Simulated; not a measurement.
## NiH2S2 (model structure): convergence and level of theory in optics

Settings are changed, step by step, from a base run on NiH2S2 (model structure). The cell was made here by substitution or stacking, whether or not such a phase is known.

Main program and level: unnamed code; DFT, PBE, plane-wave PAW, default files, scalar-relativistic, independent-particle optical response without local fields.

**1. Set-up**

The cell holds 5 atoms: 1 Ni, 2 S and 2 H. Cell: a = 3.849 Å, b = 3.849 Å, c = 33.557 Å, α = 90.0°, β = 90.0°, γ = 60.0°. All O replaced by S in a single layer of NiH2O2. Vacuum lies along c. The height across the vacuum is the one that the program set for its solve, not the one typed.

**2. Relaxation**

The structure was built or cut out here, so it is relaxed before any spectrum is computed.

This step: DFT, PBE, plane-wave PAW, default files, scalar-relativistic, relaxation.

Input file input.yaml:

```yaml
crystal:
  lattice:
    - [3.84862577, 0.0, 0.0]
    - [1.92346954, 3.33349446, 0.0]
    - [0.0, 0.0, 19.99636935]
  atoms:
    - { symbol: Ni, position: [0.3358932, 0.3325662, 0.5], spin: 1.0 }
    - { symbol: S, position: [0.0, 0.0, 0.56270918] }
    - { symbol: S, position: [0.6684594, 0.6684594, 0.43729082] }
    - { symbol: H, position: [0.98215451, 0.01435151, 0.62198681] }
    - { symbol: H, position: [0.65410789, 0.68630489, 0.37801319] }
  periodic: [true, true, false]
magnetization:
  spin_polarized: true
kpoints:
  mp_grid: { grid: [8, 8, 1] }
scf:
  occupations: { method: fermi_dirac, width: 0.05 }
hamiltonian:
  xc: pbe
  pseudopotentials: { kind: paw }
output:
  forces: true
  stress: true
relax:
  f_tol: 0.02
  max_steps: 50
  cell: {}
```

Run with:

```
dft run input.yaml --threads 4 --pin off --max-ram 8192MiB --backend cpu --events-out ev --progress --plain --runs-dir out
```

Numbers of over 12 decimals in the logs are rounded to 6 here.

The log of the run:

```text
[...]
cell:  # Å, volume = 395.1282 Å³
    - [3.687359, 0.000530482, 0]
    - [1.843331, 3.193547, 0]
    - [0, 0, 33.557173]
  atoms:
    - { symbol: Ni, position: [0.328142, 0.340318, 0.297945] }
    - { symbol: S, position: [-0.00519753, 0.00699467, 0.331654] }
    - { symbol: S, position: [0.661465, 0.673657, 0.264235] }
    - { symbol: H, position: [0.994784, 0.00703703, 0.372156] }
    - { symbol: H, position: [0.661422, 0.673676, 0.223734] }
[key lines of the parts left out:]
SCF converged after 10 iterations
Magnetization: 1.9708 μB (16.9854 up, 15.0146 down)
Free energy (F): -7676.014039 eV
Fermi energy:    -3.310000 eV
P = ½ c Tr σ = -0.0325 N/m
```

Wall time 74 s (4 threads of Intel Xeon Platinum 8259CL at 2.50GHz (Skylake/Cascade Lake), shared host); peak memory 0.96 GiB.

With the open boundary the program solves in a cell lengthened to 33.6 Å along the normal; volumes below are of that cell.

The steps of the relaxation:

```
step  energy less that of the first step (eV)  largest force component (eV/Å)  volume (Å³)
   1                                   0.0000                          7.4779       430.52
   2                                  -0.9239                          2.5117       427.52
   3                                  -1.1671                          0.5073       412.28
   4                                  -1.1981                          0.3353       404.86
   5                                  -1.2151                          0.0256       399.38
   6                                  -1.2169                          0.0767       396.44
   7                                  -1.2174                          0.0042       395.13
  8*                                  -1.2147                          0.0056       395.13
```

Relaxation steps marked * repeat the geometry before them on a plane-wave basis chosen anew for their cell, so energy and pressure can jump there.

The run keeps the 2 symmetry operations that it works with, so distortions that break them were not tested.

```
cell as run  before  after  change
      a (Å)   3.849  3.687  -4.2 %
      b (Å)   3.849  3.687  -4.2 %
      γ (°)   60.01  60.00  -0.0 %
```

The atoms that moved most (Å, along periodic axes as changes of fractional coordinates times the final cell, across vacuum about the mean position):

```
atom      dx      dy      dz  length
  S2  -0.006   0.022  -0.123   0.125
  S3  -0.016   0.017   0.123   0.125
  H4   0.033  -0.023   0.051   0.065
  H5   0.004  -0.040  -0.051   0.065
 Ni1  -0.014   0.025   0.000   0.029
```

Final coordinates:

```xyz
5
Lattice="3.6874 0.0005 0.0000 1.8433 3.1935 0.0000 0.0000 0.0000 33.5572" Properties=species:S:1:pos:R:3
Ni    1.8373    1.0870    9.9982
S    -0.0063    0.0223   11.1294
S     3.6808    2.1517    8.8670
H     3.6811    0.0230   12.4885
H     3.6807    2.1518    7.5079
```

The relaxation ends with a largest force component of 0.0056 eV/Å.

**3. Spectrum**

With the density converged, the vertical transitions are summed over the zone.

This step: DFT, PBE, plane-wave PAW, default files, scalar-relativistic, independent-particle optical response without local fields.

Input file input.yaml:

```yaml
crystal:
  lattice:
    - [3.687358578, 0.0005304817, 0.0]
    - [1.8433307601, 3.1935474434, 0.0]
    - [0.0, 0.0, 19.98]
  atoms:
    - { symbol: Ni, position: [0.3281417567, 0.3403176433, 0.5], spin: 1.0 }
    - { symbol: S, position: [-0.0051975298, 0.0069946656, 0.5566162145] }
    - { symbol: S, position: [0.6614647344, 0.6736569298, 0.4433837855] }
    - { symbol: H, position: [0.9947836719, 0.0070370333, 0.6246400033] }
    - { symbol: H, position: [0.6614223667, 0.6736757281, 0.3753599967] }
magnetization:
  spin_polarized: true
kpoints:
  mp_grid: { grid: [8, 8, 1] }
scf:
  occupations: { method: gaussian, width: 0.02 }
hamiltonian:
  xc: pbe
  pseudopotentials: { kind: paw }
output:
  optics:
    e_range: [0, 20]
    de: 0.05
    sigma: 0.05
    nscf_kmesh: { grid: [12, 12, 1] }
    bands: { spectra_wanted_up_to: 20 }
```

The log of the run:

```text
[...]
Crystal: 5 atoms, lattice volume = 235.260 Å³
Basis set: ecut = 420 eV, 4603 PW (Γ)
Bands: 22, of which v1, the nominal top of the filled ones, is band 16 counted from 1 (15 counted from 0)
[...]
k-points: 21 of 64 (time reversal used)
[...]
SCF 1 converged in 15 iterations: F = -7676.012752 eV  dr2 = 3.73e-13
[...]
SCF converged after 15 iterations
Magnetization: 2.0000 μB (17.0000 up, 15.0000 down)
[...]
Free energy (F): -7676.012752 eV
[...]
Fermi energy:    -0.522623 eV
[...]
(head of the table of spectra)
# eps_inf(xx yy zz) = 2.944900 2.944881 2.423455
# eps_inf_bands = all
# eps_inf_summed_bands(xx yy zz) = 2.929691 2.929672 2.409101
# eps_inf_completed(xx yy zz) = 2.944900 2.944881 2.423455
# k_sum = mesh_cells
# eps2_relative_error = 0.0005
# eps_inf_relative_error = 0.0039
# f_sum_n_eff(xx yy zz) = 16.362814 16.362771 16.736122 of n_electrons = 32.000000
# f_sum_n_eff_momentum_only(xx yy zz) = 18.128834 18.128834 18.491884
# n_bands = 97
# n_bands_set_by = photon_energy
# valid_up_to_ev = 26.163183
# evaluated_top_ev = 134.300000
# all_electron_strengths = true
# band_completion = completed
# lanczos_steps = 7
# wanted_up_to_ev = 20.000000
# change_inside_cells = 0.0005 (estimated)
```

It took 94 s on 4 threads; peak memory 2.3 GiB; 6.1 min of CPU time.

Numbers from this step:

- magnetization: 2 μB
- absolute magnetization: 2.076 μB
- site moments: 1.325, 0.06065, 0.06065, 0.006031, 0.006031 μB
- static polarisability along x: 3.092 Å
- onset (0.5 % absorbance, or the direct gap if higher): 1.498 eV
- strongest absorbance peak: 6.897 eV
- peak absorbance: 16.07 %
- least direct gap on the mesh: 1.498 eV
- bands summed: 97
- spectra valid up to: 26.16 eV
- program's estimate of the k-sum error in Im epsilon: 0.05 %
- electrons in the f-sum: 16.36

The absorbance of the free sheet, E ∥ x or y has structure finer than the step of the table below, so its rows give means over 1 eV, whole bins alone (the curve runs from 0 to 20 eV). Peaks (eV: height): 3.2: 13.1, 6.9: 16.1, 7.9: 13.2, 9.4: 12.2, 10.6: 12.8, 13.1: 8.39, 14.1: 8.44.

Absorbance of the free sheet, E ∥ x or y against photon energy; means over each step:

photon energy (eV), absorbance of the free sheet, E ∥ x or y (%) and a bar:
```
        1        0.0 
        2        2.6 ######
        3        5.3 ############
        4        5.5 ############
        5        2.3 #####
        6        6.6 ###############
        7       13.4 ##############################
        8       10.8 ########################
        9        9.2 #####################
       10       10.2 #######################
       11       10.1 #######################
       12        7.6 #################
       13        7.5 #################
       14        7.5 #################
       15        6.1 ##############
       16        3.6 ########
       17        3.3 #######
       18        2.9 ######
       19        2.3 #####
```

**4. Functional r2SCAN**

r2SCAN is a meta-GGA; through the kinetic-energy density it tends to open gaps somewhat over a GGA.

This step: DFT, r2SCAN, plane-wave PAW, default files, scalar-relativistic, independent-particle optical response without local fields.

input.yaml: that of step 3 with these lines changed.

```diff
@@ -18,3 +18,3 @@
 hamiltonian:
-  xc: pbe
+  xc: r2scan
   pseudopotentials: { kind: paw }
```

The log of the run:

```text
[...]
Crystal: 5 atoms, lattice volume = 235.260 Å³
Basis set: ecut = 500 eV, 6013 PW (Γ), exchange–correlation on 108×108×600 points (64 copies of the dense FFT grid, shifted against one another)
Bands: 22, of which v1, the nominal top of the filled ones, is band 16 counted from 1 (15 counted from 0)
[...]
k-points: 21 of 64 (time reversal used)
[...]
SCF 1 converged in 19 iterations: F = -7689.952256 eV  dr2 = 2.92e-12
[...]
SCF converged after 19 iterations
Magnetization: 2.0000 μB (17.0000 up, 15.0000 down)
[...]
Free energy (F): -7689.952256 eV
[...]
Fermi energy:    -0.408760 eV
[...]
(head of the table of spectra)
# eps_inf(xx yy zz) = 2.383785 2.383769 2.178964
# eps_inf_bands = all
# eps_inf_summed_bands(xx yy zz) = 2.368807 2.368791 2.164947
# eps_inf_completed(xx yy zz) = 2.383785 2.383769 2.178964
# k_sum = mesh_cells
# eps2_relative_error = 0.0017
# eps_inf_relative_error = 0.0041
# f_sum_n_eff(xx yy zz) = 17.094622 17.094571 17.495867 of n_electrons = 32.000000
# f_sum_n_eff_momentum_only(xx yy zz) = 17.105734 17.105473 17.483403
# n_bands = 94
# n_bands_set_by = photon_energy
# valid_up_to_ev = 26.722029
# evaluated_top_ev = 139.050000
# all_electron_strengths = true
# band_completion = completed
# lanczos_steps = 7
# wanted_up_to_ev = 20.000000
# change_inside_cells = 0.0004 (estimated)
```

It took 3 min on 4 threads; peak memory 3 GiB; 12 min of CPU time.

Numbers from this step:

```
absolute magnetization                                : 2.125 μB
site moments                                          : 1.456, 0.05355, 0.05355, 0.002973, 0.002973 μB
static polarisability along x                         : 2.200 Å
onset (0.5 % absorbance, or the direct gap if higher) : 2.499 eV
strongest absorbance peak                             : 7.406 eV
peak absorbance                                       : 16.39 %
least direct gap on the mesh                          : 2.499 eV
bands summed                                          : 94
spectra valid up to                                   : 26.72 eV
program's estimate of the k-sum error in Im epsilon   : 0.17 %
electrons in the f-sum                                : 17.09
```

The absorbance of the free sheet has structure finer than the step of the table below, so its rows give means over 0.5 eV, whole bins alone (the curve runs from 0 to 20 eV). Peaks (eV: height): base run 3.20: 13.1, 6.90: 16.1, 7.90: 13.2, 9.45: 12.2, 10.60: 12.8, 13.05: 8.39, 14.10: 8.44; functional r2SCAN 4.00: 10.1, 7.10: 15.7, 7.40: 16.4, 9.90: 11.2, 10.90: 12.7, 13.75: 8.80, 14.75: 8.52.

The runs together. Absorbance of the free sheet against photon energy; means over each step:

```
photon energy (eV)  base run (%)  functional r2SCAN (%)
               1.0             0                      0
               1.5          1.23                      0
               2.0          2.51                      0
               2.5          2.91                   1.65
               3.0          5.70                   3.06
               3.5          6.94                   2.65
               4.0          5.06                   7.41
               4.5          4.17                   5.36
               5.0          1.90                   5.84
               5.5          3.11                   2.20
               6.0          5.80                   1.76
               6.5          11.2                   5.43
               7.0          14.6                   11.4
               7.5          12.2                   15.2
               8.0          11.5                   13.5
               8.5          8.89                   11.9
               9.0          8.13                   9.81
               9.5          11.0                   9.09
              10.0          9.99                   10.2
              10.5          11.3                   10.8
              11.0          10.0                   11.9
              11.5          8.53                   10.4
              12.0          7.07                   9.27
              12.5          7.30                   8.40
              13.0          7.53                   6.62
              13.5          7.35                   7.96
              14.0          7.69                   7.33
              14.5          7.40                   6.82
              15.0          5.99                   7.76
              15.5          4.62                   6.90
              16.0          3.64                   6.06
              16.5          3.41                   4.43
              17.0          3.02                   3.42
              17.5          3.32                   3.47
              18.0          3.04                   3.27
              18.5          2.21                   3.23
              19.0          2.39                   2.96
              19.5          2.19                   2.28
```

The static polarisability goes from 3.09 to 2.20 Å, the least direct gap goes from 1.50 to 2.50 eV, the onset goes from 1.50 to 2.50 eV and the strongest peak goes from 6.90 to 7.41 eV, at 1.9 times the base run's time.

**5. Uniaxial strain, x -4.0 %**

How does the response follow a deformation of the cell?

This step: DFT, PBE, plane-wave PAW, default files, scalar-relativistic, independent-particle optical response without local fields.

input.yaml: that of step 4 with these lines changed.

```diff
@@ -2,4 +2,4 @@
   lattice:
-    - [3.687358578, 0.0005304817, 0.0]
-    - [1.8433307601, 3.1935474434, 0.0]
+    - [3.5398642349, 0.0005304817, 0.0]
+    - [1.7695975297, 3.1935474434, 0.0]
     - [0.0, 0.0, 19.98]
@@ -14,3 +14,3 @@
 kpoints:
-  mp_grid: { grid: [8, 8, 1] }
+  mp_grid: { grid: [9, 9, 1] }
 scf:
@@ -18,3 +18,3 @@
 hamiltonian:
-  xc: r2scan
+  xc: pbe
   pseudopotentials: { kind: paw }
```

The log of the run:

```text
[...]
Crystal: 5 atoms, lattice volume = 225.850 Å³
Basis set: ecut = 420 eV, 4361 PW (Γ)
Bands: 22, of which v1, the nominal top of the filled ones, is band 16 counted from 1 (15 counted from 0)
[...]
k-points: 41 of 81 (time reversal used)
[...]
SCF 1 converged in 18 iterations: F = -7675.972402 eV  dr2 = 1.85e-12
[...]
SCF converged after 18 iterations
Magnetization: 1.9917 μB (16.9958 up, 15.0042 down)
[...]
Free energy (F): -7675.972402 eV
[...]
Fermi energy:    -0.219842 eV
[...]
(head of the table of spectra)
# eps_inf(xx yy zz) = 2.942425 3.049825 2.499828
# eps_inf_bands = all
# eps_inf_summed_bands(xx yy zz) = 2.927056 3.034387 2.485259
# eps_inf_completed(xx yy zz) = 2.942425 3.049825 2.499828
# k_sum = mesh_cells
# eps2_relative_error = 0.0014
# eps_inf_relative_error = 0.0039
# smearing_carriers = left_out (output.optics.smearing_carriers)
# f_sum_n_eff(xx yy zz) = 16.457971 16.446335 16.821335 of n_electrons = 32.000000
# f_sum_n_eff_momentum_only(xx yy zz) = 18.167669 18.154760 18.521188
# n_bands = 96
# n_bands_set_by = photon_energy
# valid_up_to_ev = 26.391513
# evaluated_top_ev = 134.950000
# all_electron_strengths = true
# band_completion = completed
# lanczos_steps = 7
# wanted_up_to_ev = 20.000000
# change_inside_cells = 0.0005 (estimated)
```

Elapsed: 2.5 min, on 4 threads; peak memory 3.2 GiB; 9.8 min of CPU time.

Read-outs, printed or worked out from the files:

- magnetization: 1.992 μB
- absolute magnetization: 2.068 μB
- site moments: 1.295, 0.06246, 0.06246, 0.006758, 0.006758 μB
- static polarisability along x: 3.088 Å
- onset (0.5 % absorbance, or the direct gap if higher): 1.445 eV
- strongest absorbance peak: 7.076 eV
- peak absorbance: 16.08 %
- least direct gap on the mesh: 1.445 eV
- bands summed: 96
- spectra valid up to: 26.39 eV
- program's estimate of the k-sum error in Im epsilon: 0.14 %
- electrons in the f-sum: 16.46

The atoms keep their fractional positions in the strained cell; they aren't relaxed. The gap is nearly closed at this step, so fixed occupations are doubtful.

The static polarisability stays at 3.09 Å, the least direct gap goes from 1.50 to 1.45 eV, the onset goes from 1.50 to 1.45 eV and the strongest peak goes from 6.90 to 7.08 eV, at 1.6 times the base run's time.

(Continued in part 2 of 2.)

[Logs are printed without paths, hosts, clocks, repeated set-up lines and the standing remarks that a program may print on its own settings, such as how far it seeks lower states.]

[Hosts, paths, dates, database ids (printed as entryN), source tags and the programs' standing remarks are cut or masked in the printed files.]
